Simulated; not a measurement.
# What goes wrong in a band-gap calculation: BaTiO3 (P4mm), part 2 of 2

A sound r2SCAN run on BaTiO3 (P4mm) is set beside faulty ones.

DFT, r2SCAN, plane waves, PAW.

So far. Step 2 (The sound run: r2SCAN bands): The gap is indirect, with the least direct gap 0.26 eV higher.

The database entry behind the starting cell differs from later determinations by our own check (c/a about 0.6 % short), so it need not match the best structure at ambient conditions.

## (5) Faulty input 3

The input, input.yaml:

```yaml
crystal:
  lattice:
    - [3.9998, 0.0, 0.0]
    - [0.0, 3.9998, 0.0]
    - [0.0, 0.0, 4.018]
  atoms:
    - { symbol: Ba, position: [0.0, 0.0, 0.0] }
    - { symbol: Ti, position: [0.5, 0.5, 0.49] }
    - { symbol: O, position: [0.5, 0.5, 0.019] }
    - { symbol: O, position: [0.5, 0.0, 0.517] }
    - { symbol: O, position: [0.0, 0.5, 0.517] }
kpoints:
  mp_grid: { grid: [6, 6, 6] }
  band_path:
    path:
      - [0.0, 0.0, 0.0]
      - [0.0, 0.5, 0.0]
      - [0.5, 0.5, 0.0]
      - [0.0, 0.0, 0.5]
      - [0.0, 0.5, 0.5]
      - [0.5, 0.5, 0.5]
    npoints: 1
hamiltonian:
  xc: r2scan
scf:
  occupations: { method: fermi_dirac, width: 0.05 }
  n_extra_bands: 5
  max_iter: 60
output:
  eigenvalues: true
  forces: true
  stress: true
  write_density: true
  write_potential: true
  elf: true
  volumetric_format: npy
total_charge: 2
```

Started as:

```console
$ dft run input.yaml --threads 3 --pin off --max-ram 64512MiB --backend cuda --events-out ev --progress --plain --runs-dir out --devices 1 --max-vram 24GiB  # rebuilt from the run's record
```

Numbers of over 12 decimals in the logs are rounded to 6 here.

Output:

```text
[...]
GPUs: using 1 of 1 available (devices: 1).
[...]
GPU FFT provider: cuFFT
GPU libraries: cuBLAS 13.8.2, cuFFT 12.4.0, cuSOLVER 12.3.4
Crystal: 5 atoms, lattice volume = 64.282 Å³
Basis set: ecut = 500 eV, 1647 PW (Γ), exchange–correlation on 120×120×120 points (64 copies of the dense FFT grid, shifted against one another)
Bands: 24, of which v1, the nominal top of the filled ones, is band 19 counted from 1 (18 counted from 0)
Symmetry: 8 space group operations
[...]
k-points: 40 of 216 (time reversal used)
[...]
GPU buffer pool allocated for 27000 grid points (all kernels)
[...]
SCF iter   1: F=—  HF=-10203.539796 eV  |F-HF|=—  |Δ(HF+E_count)|=         —  Δρ=1.18e-1  dr2=1.16e1  dr2_τ=2.09e-1  ethr=1.77e-3  ⟨swp⟩=5.8  Hψ=4567  notcnv=0
[...]
SCF iter  11: F=-10201.907265 eV  HF=-10201.907265 eV  |F-HF|=3.21e-8  |Δ(HF+E_count)|=   8.16e-8  Δρ=6.36e-6  dr2=3.97e-8  dr2_τ=1.22e-9  ethr=2.63e-10  ⟨swp⟩=9.8  Hψ=8482  notcnv=0
the search or the solves at the SCF's close seem to have found levels that the self-consistency loop had missed (the run counts 1). By its estimate they hold under 1e-12 electrons; where the run keeps them, the occupations were computed again with them
SCF 1 converged in 11 iterations: F = -10201.907265 eV  dr2 = 3.97e-8
[...]
SCF converged after 11 iterations
Free energy (F): -10201.907265 eV
[...]
Internal energy: -10201.856417 eV  (E = F + TS)
E sigma→0 (E₀):  -10201.881841 eV
Entropy (-TS):   -0.050849 eV (-10.170 meV/atom)
Fermi energy:    8.265396 eV
[...]
--- Forces (eV/Å), atoms counted from 1 ---
  atom   1  Ba     0.00000000    -0.00000000     0.15388879
  atom   2  Ti     0.00000000     0.00000000     0.51711133
  atom   3  O     -0.00000000    -0.00000000    -0.15527504
  atom   4  O     -0.00000000     0.00000000    -0.25797059
  atom   5  O     -0.00000000     0.00000000    -0.25797059
  max |Σ_I F_I| component: 2.16e-4 eV/Å
--- Stress (GPa, compression-positive) ---
       35.850545      -0.000000       0.000000
       -0.000000      35.850545      -0.000000
        0.000000      -0.000000      36.748300
  P = ⅓ Tr σ = 36.1498 GPa (361.498 kbar)
--- Band table (eV; the first three rows and the last of 40) ---
  k-point 0: bands = [... 15 lower, 7.6818, 7.7055, 8.5329, 8.5533, 8.5533, 11.6705, 11.8449, 11.8449, ... 1 higher]
  k-point 1: bands = [... 15 lower, 7.5187, 7.5818, 8.0952, 8.4237, 8.4237, 11.6903, 12.1906, 12.1906, ... 1 higher]
  k-point 2: bands = [... 15 lower, 7.3299, 7.3507, 7.4417, 8.1764, 8.1764, 11.7306, 12.8248, 12.8248, ... 1 higher]
  k-point 39: bands = [... 15 lower, 7.0314, 7.0314, 8.6795, 8.6795, 8.6997, 13.7085, 13.7255, 13.7255, ... 1 higher]
```

Elapsed: 5 s, on 1 × NVIDIA H100 80GB HBM3 (shared by 3 runs) with 3 threads of AMD EPYC 7R13 (Zen 3), shared host; peak memory 1 GiB; 5.3 s of CPU time.

It printed:

| Quantity | Value |
| --- | --- |
| Fermi energy | 8.265 eV |
| pressure | 36.15 GPa |
| gap | -0.7099 eV |
| least direct gap | 0 eV |

What is wrong here?

The run ended normally, though the input holds a fault or crude settings.

The fault: a charged cell. The added or removed charge fills or empties states, and the cell is no longer the neutral crystal; it is another system. The gap by band count reads -0.71 eV (the bands overlap) against 2.19 eV.

## (6) Faulty input 4

Edit input.yaml of step 5 so:

```diff
@@ -25,5 +25,5 @@
 scf:
-  occupations: { method: fermi_dirac, width: 0.05 }
+  occupations: { method: fixed }
   n_extra_bands: 5
-  max_iter: 60
+  max_iter: 2
 output:
@@ -32,6 +32 @@
   stress: true
-  write_density: true
-  write_potential: true
-  elf: true
-  volumetric_format: npy
-total_charge: 2
```

Output:

```text
scf.n_extra_bands = 5 over 20 filled bands (N_el = 40.0): the run solves 25 bands
GPUs: using 1 of 1 available (devices: 1).
Engine: dft, x86_64-unknown-linux-gnu
Pseudopotentials: kind: paw
Pseudopotential: Ba, paw, valence charge 10, recommended cutoff 500 eV (meta_gga), Ba.paw
Pseudopotential: Ti, paw, valence charge 12, recommended cutoff 500 eV (meta_gga), Ti.paw
Pseudopotential: O, paw, valence charge 6, recommended cutoff 500 eV (meta_gga), O.paw
Functional definition: r2SCAN
  parameter k0 = 0.174
  parameter k1 = 0.065
  parameter a1 = 4.9479
  exchange = r2scan_x(k0 = k0, k1 = k1, a1 = a1)
  correlation = r2scan_c
device memory: the entry about to start is reckoned to put 2.4 GiB on a device that reports 68.1 GiB free (of which the cap on the GPU budget leaves the run 24.0 GiB)
GPU FFT provider: cuFFT
GPU libraries: cuBLAS 13.8.2, cuFFT 12.4.0, cuSOLVER 12.3.4
Crystal: 5 atoms, lattice volume = 64.282 Å³
Basis set: ecut = 500 eV, 1647 PW (Γ), exchange–correlation on 120×120×120 points (64 copies of the dense FFT grid, shifted against one another)
Bands: 25, of which v1, the nominal top of the filled ones, is band 20 counted from 1 (19 counted from 0)
Symmetry: 8 space group operations
Space group: P4mm (ITA 99), of the structure as read, at distance tolerance 4.0e-5 Å
k-points: 40 of 216 (time reversal used)
Non-local potential: Ba, projectors of the file, l = 0: 3, l = 1: 2, l = 2: 2, l = 3: 2
Non-local potential: Ti, projectors of the file, l = 0: 3, l = 1: 2, l = 2: 3, l = 3: 1
Non-local potential: O, projectors of the file, l = 0: 2, l = 1: 2, l = 2: 1
PAW form: soft (Blöchl's): semilocal exchange-correlation on the pseudo side does not see the compensation charge
PAW frozen core: Ba, regenerated for the run's functional (the file was generated under x = pbe(κ = 0.804, μ = 0.219515), c = pbe(β = 0.066725))
PAW frozen core: Ti, regenerated for the run's functional (the file was generated under x = pbe(κ = 0.804, μ = 0.219515), c = pbe(β = 0.066725))
PAW frozen core: O, regenerated for the run's functional (the file was generated under x = pbe(κ = 0.804, μ = 0.219515), c = pbe(β = 0.066725))
PAW one-centre angular grid: Ba, 302 points (default); XC on 160 Gauss nodes
PAW one-centre angular grid: Ti, 590 points (default); XC on 160 Gauss nodes
PAW one-centre angular grid: O, 302 points (default); XC on 160 Gauss nodes
Initial density: superposition of atomic densities (neutral atoms: chi_scale 0, normalization atom), corrected by the library's trained network
Initial wavefunctions: pseudopotential atomic-orbital guess
GPU buffer pool allocated for 27000 grid points (all kernels)
GPU transforms: local potential and band sums: pruned to the plane-wave sphere, on 30×30×30
Functional: x = r2scan, c = r2scan; τ floored in thin density (d = 2e-4 eV/Å³)
SCF iter   1: F=—  HF=-10183.709850 eV  |F-HF|=—  |Δ(HF+E_count)|=         —  Δρ=2.16e-2  dr2=3.80e-1  dr2_τ=2.41e-1  ethr=1.77e-3  ⟨swp⟩=6.9  Hψ=11047  notcnv=0
preconditioner: auto → Resta (q_TF=auto, 2.521 Å⁻¹)  ε∞=5.1  [insulator: Δε(μ)=2.699 eV  Ē_g=12.962 eV  n_scr=18 (ndim 8)  ℏωp=26.2 eV  f_vac=0.000  ε∞_Penn≈5.1]
SCF iter   2: F=—  HF=-10183.814421 eV  |F-HF|=—  |Δ(HF+E_count)|=   1.05e-1  Δρ=1.14e-2  dr2=5.24e-2  dr2_τ=2.10e-2  ethr=9.49e-4  ⟨swp⟩=7.4  Hψ=6980  notcnv=0
Error: did not converge after 2 iterations: dr2 = 5.24e-2 (threshold 1.00e-7), under the density mixer `msr1`, which `scf.mixing.algorithm: auto` chose by the deck's other keys (type `scf.mixing.algorithm: msr1` to keep it); at k-index 0, counted from 0 in this SCF's own list of k-points, the highest band that the last eigensolve's fill by count filled, 9.773926 eV, and the lowest that it left empty, 12.069104 eV, la [...]
```

Wall time 4 s (1 × NVIDIA H100 80GB HBM3 (shared by 3 runs) with 3 threads); peak memory 0.93 GiB.

What is wrong here?

The run stopped without converging, so none of its numbers is a property of the system.

The program's message: “Error: did not converge after 2 iterations: dr2 = 5.24e-2 (threshold 1.00e-7), under the density mixer `msr1`, which `scf.mixing.algorithm: auto` chose by the deck's other keys (type `scf.mixing.algor …”

The fault: too few SCF iterations. The loop ends before the density is self-consistent.

## (7) Summary of results

```json
{
  "sound run": "gap 2.19 eV",
  "cutoff far too low": "converged, gap 0.02 eV",
  "lattice typed in bohr": "not converged",
  "a charged cell": "converged, gap -0.71 eV",
  "too few SCF iterations": "not converged"
}
```

**Reading.** 2 of the 4 faulty inputs ran to the end and printed a gap: a normal exit is no proof of a sound input, and warnings, forces and pressure in the log are worth a look.

[Paths, hosts, dates, memory and timing lines, banners, echoed tables and standing remarks are left out of the program output.]

[Logs are printed without paths, hosts, clocks, repeated set-up lines and the standing remarks that a program may print on its own settings, such as how far it seeks lower states.]

[Runs of the session that timed out or met a known fault of the program may be left out.]

[Cells called generated may have been cut or substituted from an entry of the Crystallography Open Database or the Materials Project.]

[Hosts, paths, dates, database ids (printed as entryN), source tags and the programs' standing remarks are cut or masked in the printed files.]
